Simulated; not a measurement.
# Where V_N-V_Al puts its levels in the gap of AlN (F-43m), part 2 of 2

Charge states of V_N-V_Al in AlN (F-43m), set against the band edges. Model: a cell of 54 host atoms with 1 N and 1 Al taken out.

Place-levels on r2SCAN runs: charge-transition levels and formation energies with image-charge correction and potential alignment at the atomic sites.

So far. Step 3 (Levels against the band edges, r2SCAN): Under r2SCAN the gap is 3.93 eV, (+2/+1) 0.71, (+1/0) 1.40, (0/−1) 1.87, (−1/−2) 2.45 eV.

## (3) Levels against the band edges, r2SCAN (continued)

Limit set by the element alone; other compounds of these elements are not counted. Chemical potentials from the elements' reference states: Al 0.00 eV, N -3.21 eV. Formation energies (Al-rich), with the Fermi level at the valence top and at the conduction bottom (gap 3.93 eV):

| charge | at valence top (eV) | at conduction bottom (eV) | correction included (eV) |
| --- | --- | --- | --- |
| +2 | 6.04 | 13.89 | 0.06 |
| +1 | 6.74 | 10.67 | -0.24 |
| 0 | 8.14 | 8.14 | 0.00 |
| −1 | 10.02 | 6.09 | 0.80 |
| −2 | 12.47 | 4.62 | 2.13 |

(Fermi level (eV), lowest formation energy (eV)): (0.00, 6.04), (0.36, 6.75), (0.71, 7.46), (1.07, 7.81), (1.43, 8.14), (1.78, 8.14), (2.14, 7.87), (2.50, 7.47), (2.86, 6.76), (3.21, 6.04), (3.57, 5.33), (3.93, 4.62)

Limit set by the element alone; other compounds of these elements are not counted. Chemical potentials from the elements' reference states: N 0.00 eV, Al -3.21 eV. Formation energies (N-rich), with the Fermi level at the valence top and at the conduction bottom (gap 3.93 eV):

| charge | at valence top (eV) | at conduction bottom (eV) | correction included (eV) |
| --- | --- | --- | --- |
| +2 | 6.04 | 13.89 | 0.06 |
| +1 | 6.74 | 10.67 | -0.24 |
| 0 | 8.14 | 8.14 | 0.00 |
| −1 | 10.02 | 6.09 | 0.80 |
| −2 | 12.47 | 4.62 | 2.13 |

```json
{"Fermi level (eV)": "0.00", "lowest formation energy (eV)": "6.04"}
{"Fermi level (eV)": "0.36", "lowest formation energy (eV)": "6.75"}
{"Fermi level (eV)": "0.71", "lowest formation energy (eV)": "7.46"}
{"Fermi level (eV)": "1.07", "lowest formation energy (eV)": "7.81"}
{"Fermi level (eV)": "1.43", "lowest formation energy (eV)": "8.14"}
{"Fermi level (eV)": "1.78", "lowest formation energy (eV)": "8.14"}
{"Fermi level (eV)": "2.14", "lowest formation energy (eV)": "7.87"}
{"Fermi level (eV)": "2.50", "lowest formation energy (eV)": "7.47"}
{"Fermi level (eV)": "2.86", "lowest formation energy (eV)": "6.76"}
{"Fermi level (eV)": "3.21", "lowest formation energy (eV)": "6.04"}
{"Fermi level (eV)": "3.57", "lowest formation energy (eV)": "5.33"}
{"Fermi level (eV)": "3.93", "lowest formation energy (eV)": "4.62"}
```

## (4) The same at the relaxations' own k-points

The relaxations' own energies give the levels at their sampling, for comparison.

The input, levels.relax_mesh.yaml:

```yaml
host:
  run: host.relax.run
states: [qm2.relax.run, qm2_M2.relax.run, qm1_M1.relax.run, q0.relax.run, q0_M2.relax.run, qp1_M1.relax.run, qp2.relax.run, qp2_M2.relax.run]
chemical_potentials:
  "N":
    energy: -384.812052
    dataset: "<sha256 of the dataset>"
  Al:
    energy: -540.416008
    dataset: <sha256 of the dataset>
```

Launch:

```sh
dft place-levels levels.relax_mesh.yaml -- --threads 4 --pin off --max-ram 7536MiB
```

Run time: 0.25 s. Hardware: 4 threads of Arm Neoverse V1, shared host.

Levels between neighbouring charges, in eV above the valence top:

|  | gap (eV) | (+2/+1) | (+1/0) | (0/−1) | (−1/−2) |
| --- | --- | --- | --- | --- | --- |
| one point at (¼, ¼, ¼) | 3.88 | 0.52 | 1.25 | 1.88 | 2.48 |
| a 2×2×2 shifted mesh | 3.93 | 0.71 | 1.40 | 1.87 | 2.45 |

Going from one point at (¼, ¼, ¼) to a 2×2×2 shifted mesh moves the levels that carry no band-filling term by up to 0.19 eV and formation energies against the elements by up to 0.76 eV.

## (5) Levels against the band edges, PBEsol

PBEsol on the same structure is run to see how far the result rests on the functional, though not on the errors that semilocal functionals share.

The input, qm2.pbesol/input.yaml:

```yaml
crystal:
  checkpoint: "../qm2.relax.run"
  host: checkpoint
total_charge: -2
basis:
  ecutwfc: 420
  xc_grid: 2
hamiltonian:
  xc: pbesol
kpoints:
  mp_grid: { grid: [2, 2, 2], shift: [0.5, 0.5, 0.5] }
scf:
  occupations: { method: fermi_dirac, width: 0.01 }
  max_iter: 60
output:
  forces: true
  eigenvalues: true
  charged_corrections:
    epsilon: 4.64
    static_epsilon: 8.52
    defect_position: [0.375, 0.375, 0.541667]
checkpoint:
  write: "../qm2.pbesol.run"
  compress: false
  write_wavefunctions: false
  write_every: 100000
```

Wall time 19 s (4 threads); peak memory 1.8 GiB; 73 s of CPU time.

The input, levels.pbesol.yaml:

```yaml
host:
  run: host.pbesol.run
  levels_from: { run: edges.pbesol.run }
states: [qm2.pbesol.run, qm2_M2.pbesol.run, qm1_M1.pbesol.run, q0.pbesol.run, q0_M2.pbesol.run, qp1_M1.pbesol.run, qp2.pbesol.run, qp2_M2.pbesol.run]
geometry_from:
  qm2.pbesol.run: qm2.relax.run
  qm2_M2.pbesol.run: qm2_M2.relax.run
  qm1_M1.pbesol.run: qm1_M1.relax.run
  q0.pbesol.run: q0.relax.run
  q0_M2.pbesol.run: q0_M2.relax.run
  qp1_M1.pbesol.run: qp1_M1.relax.run
  qp2.pbesol.run: qp2.relax.run
  qp2_M2.pbesol.run: qp2_M2.relax.run
  host.pbesol.run: host.relax.run
chemical_potentials:
  "N":
    energy: -378.471758
    dataset: "<sha256 of the dataset>"
  Al:
    energy: -524.553864
    dataset: <sha256 of the dataset>
```

Launch:

```sh
dft place-levels levels.pbesol.yaml -- --threads 4 --pin off --max-ram 7536MiB
```

The job ended after 0.52 s (4 threads).

Under PBEsol the gap is 3.18 eV, (+2/+1) 0.47, (+1/0) 1.02, (0/−1) 1.63, (−1/−2) 2.22 eV.

## (6) The ladder

Levels between neighbouring charges, in eV above each run's own valence top:

|  | gap (eV) | (+2/+1) | (+1/0) | (0/−1) | (−1/−2) | CPU time a state at this stage (restarts are quicker than cold starts) |
| --- | --- | --- | --- | --- | --- | --- |
| r2SCAN, 2×2×2 shifted mesh | 3.93 | 0.71 | 1.40 | 1.87 | 2.45 | 5.9 min |
| PBEsol on r2SCAN structures, 2×2×2 shifted mesh | 3.18 | 0.47 | 1.02 | 1.63 | 2.22 | 2.9 min |

## (7) What came out

* gap of the host: 3.93 eV (r2SCAN)
* level (plus 2/plus 1): 0.71 eV above the valence top
* level (plus 1/0): 1.40 eV above the valence top
* level (0/minus 1): 1.87 eV above the valence top
* level (minus 1/minus 2): 2.45 eV above the valence top
* lowest of the charges placed, just above the valence top (0.02 eV): +2
* lowest of the charges placed, just below the conduction bottom (0.02 eV): −2
* lowest formation energy at mid-gap of the charges run, Al-rich: 8.05 eV
* lowest formation energy at mid-gap of the charges run, N-rich: 8.05 eV

In words: Of the charges placed (−2, −1, 0, +1 and +2), the lowest changes at 0.71 eV (+2/+1), 1.40 eV (+1/0), 1.87 eV (0/−1) and 2.45 eV (−1/−2) above the valence top, in a gap of 3.93 eV. Charges above +2 and below −2 were not placed, so these runs say nothing of levels that involve them. States placed: +2 at 2 μB and 0 μB; +1 at 1 μB; 0 at 0 μB and 2 μB; −1 at 1 μB; −2 at 0 μB and 2 μB. Other spin states or structures, where not listed, weren't placed. Corrections reach 2.1 eV, so the cell is small for these charges and their levels are rough. Going from one point at (¼, ¼, ¼) to a 2×2×2 shifted mesh moves the levels that carry no band-filling term by up to 0.19 eV and formation energies against the elements by up to 0.76 eV. The program doubts the alignment of potentials for at least one state, a sign that the cell is small. Limits: r2SCAN makes the gap too small and tends to spread out bound carriers; where a gas molecule sets a chemical potential or the host's formation energy, its binding is uncorrected; force components of up to 0.30 eV/Å remain in a run at the final settings.

[Logs are printed without paths, hosts, clocks, repeated set-up lines and the standing remarks that a program may print on its own settings, such as how far it seeks lower states.]

[Hosts, paths, dates, database ids (printed as entryN), source tags and the programs' standing remarks are cut or masked in the printed files.]

[Where a table of states has a column of steps, it counts the stored structures, which are thinned; the runs took as many ionic steps or more.]

[A defect's name tells the site on which it was built; relaxed atoms can leave that site.]

[For some hosts the program warned that the k-mesh of the response run may be too coarse for force constants and the static dielectric constant; such warnings are not shown here.]
